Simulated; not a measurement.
# B (R-3m): the host for defect calculations, part 2 of 3

Before any defect goes in: B (R-3m) at rest, and how it screens a charge.

Plane-wave PAW DFPT, PBEsol; dielectric tensors, Born charges and zone-centre modes of the host; PAW set soft_1 (the session's first sound run).

So far. Step 2 (Dielectric tensors of the host): The principal values of the electronic dielectric tensor are 7.74, 10.40 and 10.40. The principal values of the static dielectric tensor are 7.78, 10.57 and 10.57.

### 5. Defect free supercell relaxed from its symmetric sites

This cell, the one that will hold the defects, is built from the relaxed host. Its coarser k-points can move the atoms a little, so it is relaxed from the symmetric sites, as the reference for the test of stability.

This step: plane-wave PAW DFT, PBEsol; relaxation of the defect-free supercell from its symmetric sites; PAW set soft_1.

The input, pristine.symmetric/input.yaml:

```yaml
crystal:
  lattice:
    - [4.8762878501, 2.8153261029, 8.3328661714]
    - [-4.8762878501, 2.8153261029, 8.3328661714]
    - [0.0, -5.6306522058, 8.3328661714]
  atoms:
    - { symbol: B, position: [0.0053085715, 0.3269115086, 0.0053085715] }
    - { symbol: B, position: [0.0053085715, 0.0053085715, 0.3269115086] }
    - { symbol: B, position: [0.3269115086, 0.0053085715, 0.0053085715] }
    - { symbol: B, position: [0.1730884914, 0.4946914285, 0.4946914285] }
    - { symbol: B, position: [0.4946914285, 0.1730884914, 0.4946914285] }
    - { symbol: B, position: [0.4946914285, 0.4946914285, 0.1730884914] }
    - { symbol: B, position: [0.1107941732, 0.3149040597, 0.1107941732] }
    - { symbol: B, position: [0.1107941732, 0.1107941732, 0.3149040597] }
    - { symbol: B, position: [0.3149040597, 0.1107941732, 0.1107941732] }
    - { symbol: B, position: [0.1850959403, 0.3892058268, 0.3892058268] }
    - { symbol: B, position: [0.3892058268, 0.1850959403, 0.3892058268] }
    - { symbol: B, position: [0.3892058268, 0.3892058268, 0.1850959403] }
    - { symbol: B, position: [0.0053085715, 0.3269115086, 0.5053085715] }
    - { symbol: B, position: [0.0053085715, 0.0053085715, 0.8269115086] }
    - { symbol: B, position: [0.3269115086, 0.0053085715, 0.5053085715] }
    - { symbol: B, position: [0.1730884914, 0.4946914285, 0.9946914285] }
    - { symbol: B, position: [0.4946914285, 0.1730884914, 0.9946914285] }
    - { symbol: B, position: [0.4946914285, 0.4946914285, 0.6730884914] }
    - { symbol: B, position: [0.1107941732, 0.3149040597, 0.6107941732] }
    - { symbol: B, position: [0.1107941732, 0.1107941732, 0.8149040597] }
    - { symbol: B, position: [0.3149040597, 0.1107941732, 0.6107941732] }
    - { symbol: B, position: [0.1850959403, 0.3892058268, 0.8892058268] }
    - { symbol: B, position: [0.3892058268, 0.1850959403, 0.8892058268] }
    - { symbol: B, position: [0.3892058268, 0.3892058268, 0.6850959403] }
    - { symbol: B, position: [0.0053085715, 0.8269115086, 0.0053085715] }
    - { symbol: B, position: [0.0053085715, 0.5053085715, 0.3269115086] }
    - { symbol: B, position: [0.3269115086, 0.5053085715, 0.0053085715] }
    - { symbol: B, position: [0.1730884914, 0.9946914285, 0.4946914285] }
    - { symbol: B, position: [0.4946914285, 0.6730884914, 0.4946914285] }
    - { symbol: B, position: [0.4946914285, 0.9946914285, 0.1730884914] }
[... 60 atom lines left out ...]
    - { symbol: B, position: [0.6107941732, 0.8149040597, 0.6107941732] }
    - { symbol: B, position: [0.6107941732, 0.6107941732, 0.8149040597] }
    - { symbol: B, position: [0.8149040597, 0.6107941732, 0.6107941732] }
    - { symbol: B, position: [0.6850959403, 0.8892058268, 0.8892058268] }
    - { symbol: B, position: [0.8892058268, 0.6850959403, 0.8892058268] }
    - { symbol: B, position: [0.8892058268, 0.8892058268, 0.6850959403] }
basis:
  ecutwfc: 420
  xc_grid: 2
hamiltonian:
  xc: pbesol
  pseudopotentials: { kind: paw, paw: { folder: soft_1 }, xc_functional: pbe }
kpoints:
  mp_grid: { grid: [1, 1, 1], shift: [0.25, 0.25, 0.25] }
scf:
  occupations: { method: fermi_dirac, width: 0.01 }
  max_iter: 80
output:
  forces: true
relax:
  f_tol: 0.01
  max_steps: 60
  escape_saddle: false
checkpoint:
  write: "../pristine.symmetric.run"
  compress: false
  write_wavefunctions: false
  write_every: 100000
```

On the command line:

```console
dft run input.yaml --threads 4 --pin off --max-ram 7536MiB --backend cpu --events-out ev --progress --plain --runs-dir out
```

Numbers of over 12 decimals in the logs are rounded to 6 here.

Output:

```text
[...]
Crystal: 96 atoms, lattice volume = 686.379 Å³
Basis set: ecut = 420 eV, 13449 PW (Γ), exchange–correlation on 144×144×144 points (8 copies of the dense FFT grid, shifted against one another)
Bands: 240, of which v1, the nominal top of the filled ones, is band 144 counted from 1 (143 counted from 0)
Symmetry: 96 space group operations
[...]
k-points: 1
[...]
SCF iter   1: F=—  HF=-14689.562934 eV  |F-HF|=—  |Δ(HF+E_count)|=         —  Δρ=9.48e-2  dr2=9.40e1  ethr=3.10e-3  ⟨swp⟩=5.0  Hψ=1076  notcnv=0  defer=25
[...]
SCF iter   7: F=-14655.379403 eV  HF=-14655.379403 eV  |F-HF|=1.44e-7  |Δ(HF+E_count)|=   3.25e-5  Δρ=8.16e-6  dr2=4.87e-7  ethr=8.68e-10  ⟨swp⟩=4.0  Hψ=675  notcnv=0
SCF 1 converged in 7 iterations: F = -14655.379403 eV  dr2 = 4.87e-7
[...]
relax step   1: F+E_penalty+E_count = -14655.37940344 eV  Δ(F+E_penalty+E_count) = +0.000e0 eV  max|allowed force component| = 2.037e-1 eV/Å  Δτ_max = 0.0000 Å  (7 SCF iters, dr2 threshold 2.50e-6 eV, accepted)
[... the SCF cycles and remarks between the steps are left out from here to the last step ...]
relax step   2: F+E_penalty+E_count = -14655.41641296 eV  Δ(F+E_penalty+E_count) = -3.701e-2 eV  max|allowed force component| = 1.175e-1 eV/Å  Δτ_max = 0.0025 Å  (4 SCF iters, dr2 threshold 2.59e-6 eV, accepted)
relax step   3: F+E_penalty+E_count = -14655.43456541 eV  Δ(F+E_penalty+E_count) = -1.815e-2 eV  max|allowed force component| = 1.312e-2 eV/Å  Δτ_max = 0.0043 Å  (5 SCF iters, dr2 threshold 8.63e-7 eV, accepted)
SCF iter   1: F=—  HF=-14655.434535 eV  |F-HF|=—  |Δ(HF+E_count)|=         —  Δρ=1.10e-4  dr2=9.51e-5  ethr=5.99e-7  ⟨swp⟩=2.0  Hψ=418  notcnv=0  defer=89
[...]
SCF iter   4: F=-14655.434659 eV  HF=-14655.434659 eV  |F-HF|=1.19e-9  |Δ(HF+E_count)|=   4.66e-8  Δρ=7.01e-7  dr2=3.02e-9  ethr=3.47e-11  ⟨swp⟩=4.0  Hψ=545  notcnv=0
SCF 4 converged in 4 iterations: F = -14655.434659 eV  dr2 = 3.02e-9
relax step   4: F+E_penalty+E_count = -14655.43465914 eV  Δ(F+E_penalty+E_count) = -9.373e-5 eV  max|allowed force component| = 5.872e-3 eV/Å  Δτ_max = 0.0005 Å  (4 SCF iters, accepted)
SCF converged after 4 iterations
Free energy (F): -14655.434659 eV
[...]
Internal energy: -14655.434659 eV  (E = F + TS)
E sigma→0 (E₀):  -14655.434659 eV
Fermi energy:    9.897799 eV
[...]
--- Forces (eV/Å), atoms counted from 1 ---
  atom   1  B     -0.00302391     0.00174586     0.00587153
  atom   2  B      0.00000000    -0.00349171     0.00587153
  atom   3  B      0.00302391     0.00174586     0.00587153
  atom   4  B     -0.00302391    -0.00174586    -0.00587153
  atom   5  B      0.00302391    -0.00174586    -0.00587153
  atom   6  B     -0.00000000     0.00349171    -0.00587153
  atom   7  B      0.00126053    -0.00072777    -0.00044297
  atom   8  B     -0.00000000     0.00145553    -0.00044297
  atom   9  B     -0.00126053    -0.00072777    -0.00044297
  atom  10  B      0.00126053     0.00072777     0.00044297
  atom  11  B     -0.00126053     0.00072777     0.00044297
  atom  12  B      0.00000000    -0.00145553     0.00044297
  atom  13  B     -0.00302391     0.00174586     0.00587153
  atom  14  B      0.00000000    -0.00349171     0.00587153
  atom  15  B      0.00302391     0.00174586     0.00587153
  atom  16  B     -0.00302391    -0.00174586    -0.00587153
  atom  17  B      0.00302391    -0.00174586    -0.00587153
  atom  18  B     -0.00000000     0.00349171    -0.00587153
  atom  19  B      0.00126053    -0.00072777    -0.00044297
  atom  20  B     -0.00000000     0.00145553    -0.00044297
  atom  21  B     -0.00126053    -0.00072777    -0.00044297
  atom  22  B      0.00126053     0.00072777     0.00044297
  atom  23  B     -0.00126053     0.00072777     0.00044297
  atom  24  B      0.00000000    -0.00145553     0.00044297
  atom  25  B     -0.00302391     0.00174586     0.00587153
  atom  26  B      0.00000000    -0.00349171     0.00587153
  atom  27  B      0.00302391     0.00174586     0.00587153
  atom  28  B     -0.00302391    -0.00174586    -0.00587153
  atom  29  B      0.00302391    -0.00174586    -0.00587153
  atom  30  B     -0.00000000     0.00349171    -0.00587153
  atom  31  B      0.00126053    -0.00072777    -0.00044297
  atom  32  B     -0.00000000     0.00145553    -0.00044297
  atom  33  B     -0.00126053    -0.00072777    -0.00044297
  atom  34  B      0.00126053     0.00072777     0.00044297
  atom  35  B     -0.00126053     0.00072777     0.00044297
  atom  36  B      0.00000000    -0.00145553     0.00044297
  atom  37  B     -0.00302391     0.00174586     0.00587153
  atom  38  B      0.00000000    -0.00349171     0.00587153
  atom  39  B      0.00302391     0.00174586     0.00587153
  atom  40  B     -0.00302391    -0.00174586    -0.00587153
[...]
atom  85  B     -0.00302391     0.00174586     0.00587153
  atom  86  B      0.00000000    -0.00349171     0.00587153
  atom  87  B      0.00302391     0.00174586     0.00587153
  atom  88  B     -0.00302391    -0.00174586    -0.00587153
  atom  89  B      0.00302391    -0.00174586    -0.00587153
  atom  90  B     -0.00000000     0.00349171    -0.00587153
  atom  91  B      0.00126053    -0.00072777    -0.00044297
  atom  92  B     -0.00000000     0.00145553    -0.00044297
  atom  93  B     -0.00126053    -0.00072777    -0.00044297
  atom  94  B      0.00126053     0.00072777     0.00044297
  atom  95  B     -0.00126053     0.00072777     0.00044297
  atom  96  B      0.00000000    -0.00145553     0.00044297
  max |Σ_I F_I| component: 4.58e-17 eV/Å
--- Relaxed structure (4 steps of the walk, 4 accepted, 0 SCFs on fresh bases) ---
  F+E_penalty+E_count = -14655.43465914 eV   max|allowed force component| = 5.872e-3 eV/Å
  atoms:
    - { symbol: B, position: [0.005772, 0.326373, 0.005772] }
    - { symbol: B, position: [0.005772, 0.005772, 0.326373] }
    - { symbol: B, position: [0.326373, 0.005772, 0.005772] }
    - { symbol: B, position: [0.173627, 0.494228, 0.494228] }
    - { symbol: B, position: [0.494228, 0.173627, 0.494228] }
    - { symbol: B, position: [0.494228, 0.494228, 0.173627] }
    - { symbol: B, position: [0.110504, 0.315452, 0.110504] }
    - { symbol: B, position: [0.110504, 0.110504, 0.315452] }
    - { symbol: B, position: [0.315452, 0.110504, 0.110504] }
    - { symbol: B, position: [0.184548, 0.389496, 0.389496] }
    - { symbol: B, position: [0.389496, 0.184548, 0.389496] }
    - { symbol: B, position: [0.389496, 0.389496, 0.184548] }
    - { symbol: B, position: [0.005772, 0.326373, 0.505772] }
    - { symbol: B, position: [0.005772, 0.005772, 0.826373] }
    - { symbol: B, position: [0.326373, 0.005772, 0.505772] }
    - { symbol: B, position: [0.173627, 0.494228, 0.994228] }
    - { symbol: B, position: [0.494228, 0.173627, 0.994228] }
    - { symbol: B, position: [0.494228, 0.494228, 0.673627] }
    - { symbol: B, position: [0.110504, 0.315452, 0.610504] }
    - { symbol: B, position: [0.110504, 0.110504, 0.815452] }
    - { symbol: B, position: [0.315452, 0.110504, 0.610504] }
    - { symbol: B, position: [0.184548, 0.389496, 0.889496] }
    - { symbol: B, position: [0.389496, 0.184548, 0.889496] }
    - { symbol: B, position: [0.389496, 0.389496, 0.684548] }
    - { symbol: B, position: [0.005772, 0.826373, 0.005772] }
    - { symbol: B, position: [0.005772, 0.505772, 0.326373] }
    - { symbol: B, position: [0.326373, 0.505772, 0.005772] }
    - { symbol: B, position: [0.173627, 0.994228, 0.494228] }
    - { symbol: B, position: [0.494228, 0.673627, 0.494228] }
    - { symbol: B, position: [0.494228, 0.994228, 0.173627] }
    - { symbol: B, position: [0.110504, 0.815452, 0.110504] }
    - { symbol: B, position: [0.110504, 0.610504, 0.315452] }
    - { symbol: B, position: [0.315452, 0.610504, 0.110504] }
    - { symbol: B, position: [0.184548, 0.889496, 0.389496] }
    - { symbol: B, position: [0.389496, 0.684548, 0.389496] }
    - { symbol: B, position: [0.389496, 0.889496, 0.184548] }
    - { symbol: B, position: [0.005772, 0.826373, 0.505772] }
    - { symbol: B, position: [0.005772, 0.505772, 0.826373] }
    - { symbol: B, position: [0.326373, 0.505772, 0.505772] }
    - { symbol: B, position: [0.173627, 0.994228, 0.994228] }
[...]
- { symbol: B, position: [0.505772, 0.826373, 0.505772] }
    - { symbol: B, position: [0.505772, 0.505772, 0.826373] }
    - { symbol: B, position: [0.826373, 0.505772, 0.505772] }
    - { symbol: B, position: [0.673627, 0.994228, 0.994228] }
    - { symbol: B, position: [0.994228, 0.673627, 0.994228] }
    - { symbol: B, position: [0.994228, 0.994228, 0.673627] }
    - { symbol: B, position: [0.610504, 0.815452, 0.610504] }
    - { symbol: B, position: [0.610504, 0.610504, 0.815452] }
    - { symbol: B, position: [0.815452, 0.610504, 0.610504] }
    - { symbol: B, position: [0.684548, 0.889496, 0.889496] }
    - { symbol: B, position: [0.889496, 0.684548, 0.889496] }
    - { symbol: B, position: [0.889496, 0.889496, 0.684548] }
```

Elapsed: 19 s, on 4 threads of Arm Neoverse V1, shared host; peak memory 1.4 GiB; 74 s of CPU time.

The steps of the relaxation:

```
step  energy less that of the first step (eV)  largest force component (eV/Å)
   1                                   0.0000                          0.2037
   2                                  -0.0370                          0.1175
   3                                  -0.0552                          0.0131
   4                                  -0.0553                          0.0059
```

Forces are held to the 96 operations that the run works with; a distortion that breaks them can't arise in this run.

The relaxation ends 0.6 meV an atom lower, with a largest force component of 0.0059 eV/Å.

[end of part 2 of 3]

[Logs are printed without paths, hosts, clocks, repeated set-up lines and the standing remarks that a program may print on its own settings, such as how far it seeks lower states.]

[Hosts, paths, dates, database ids (printed as entryN), source tags and the programs' standing remarks are cut or masked in the printed files.]

[Runs of the host that timed out are not shown.]

[For some hosts the program warned that the k-mesh of the response run may be too coarse for force constants and the static dielectric constant; such warnings are not always shown.]

[The program warned that the k-mesh of a response run behind this text may be too coarse: force constants, and the static dielectric constant and all else formed from them, are not shown converged.]
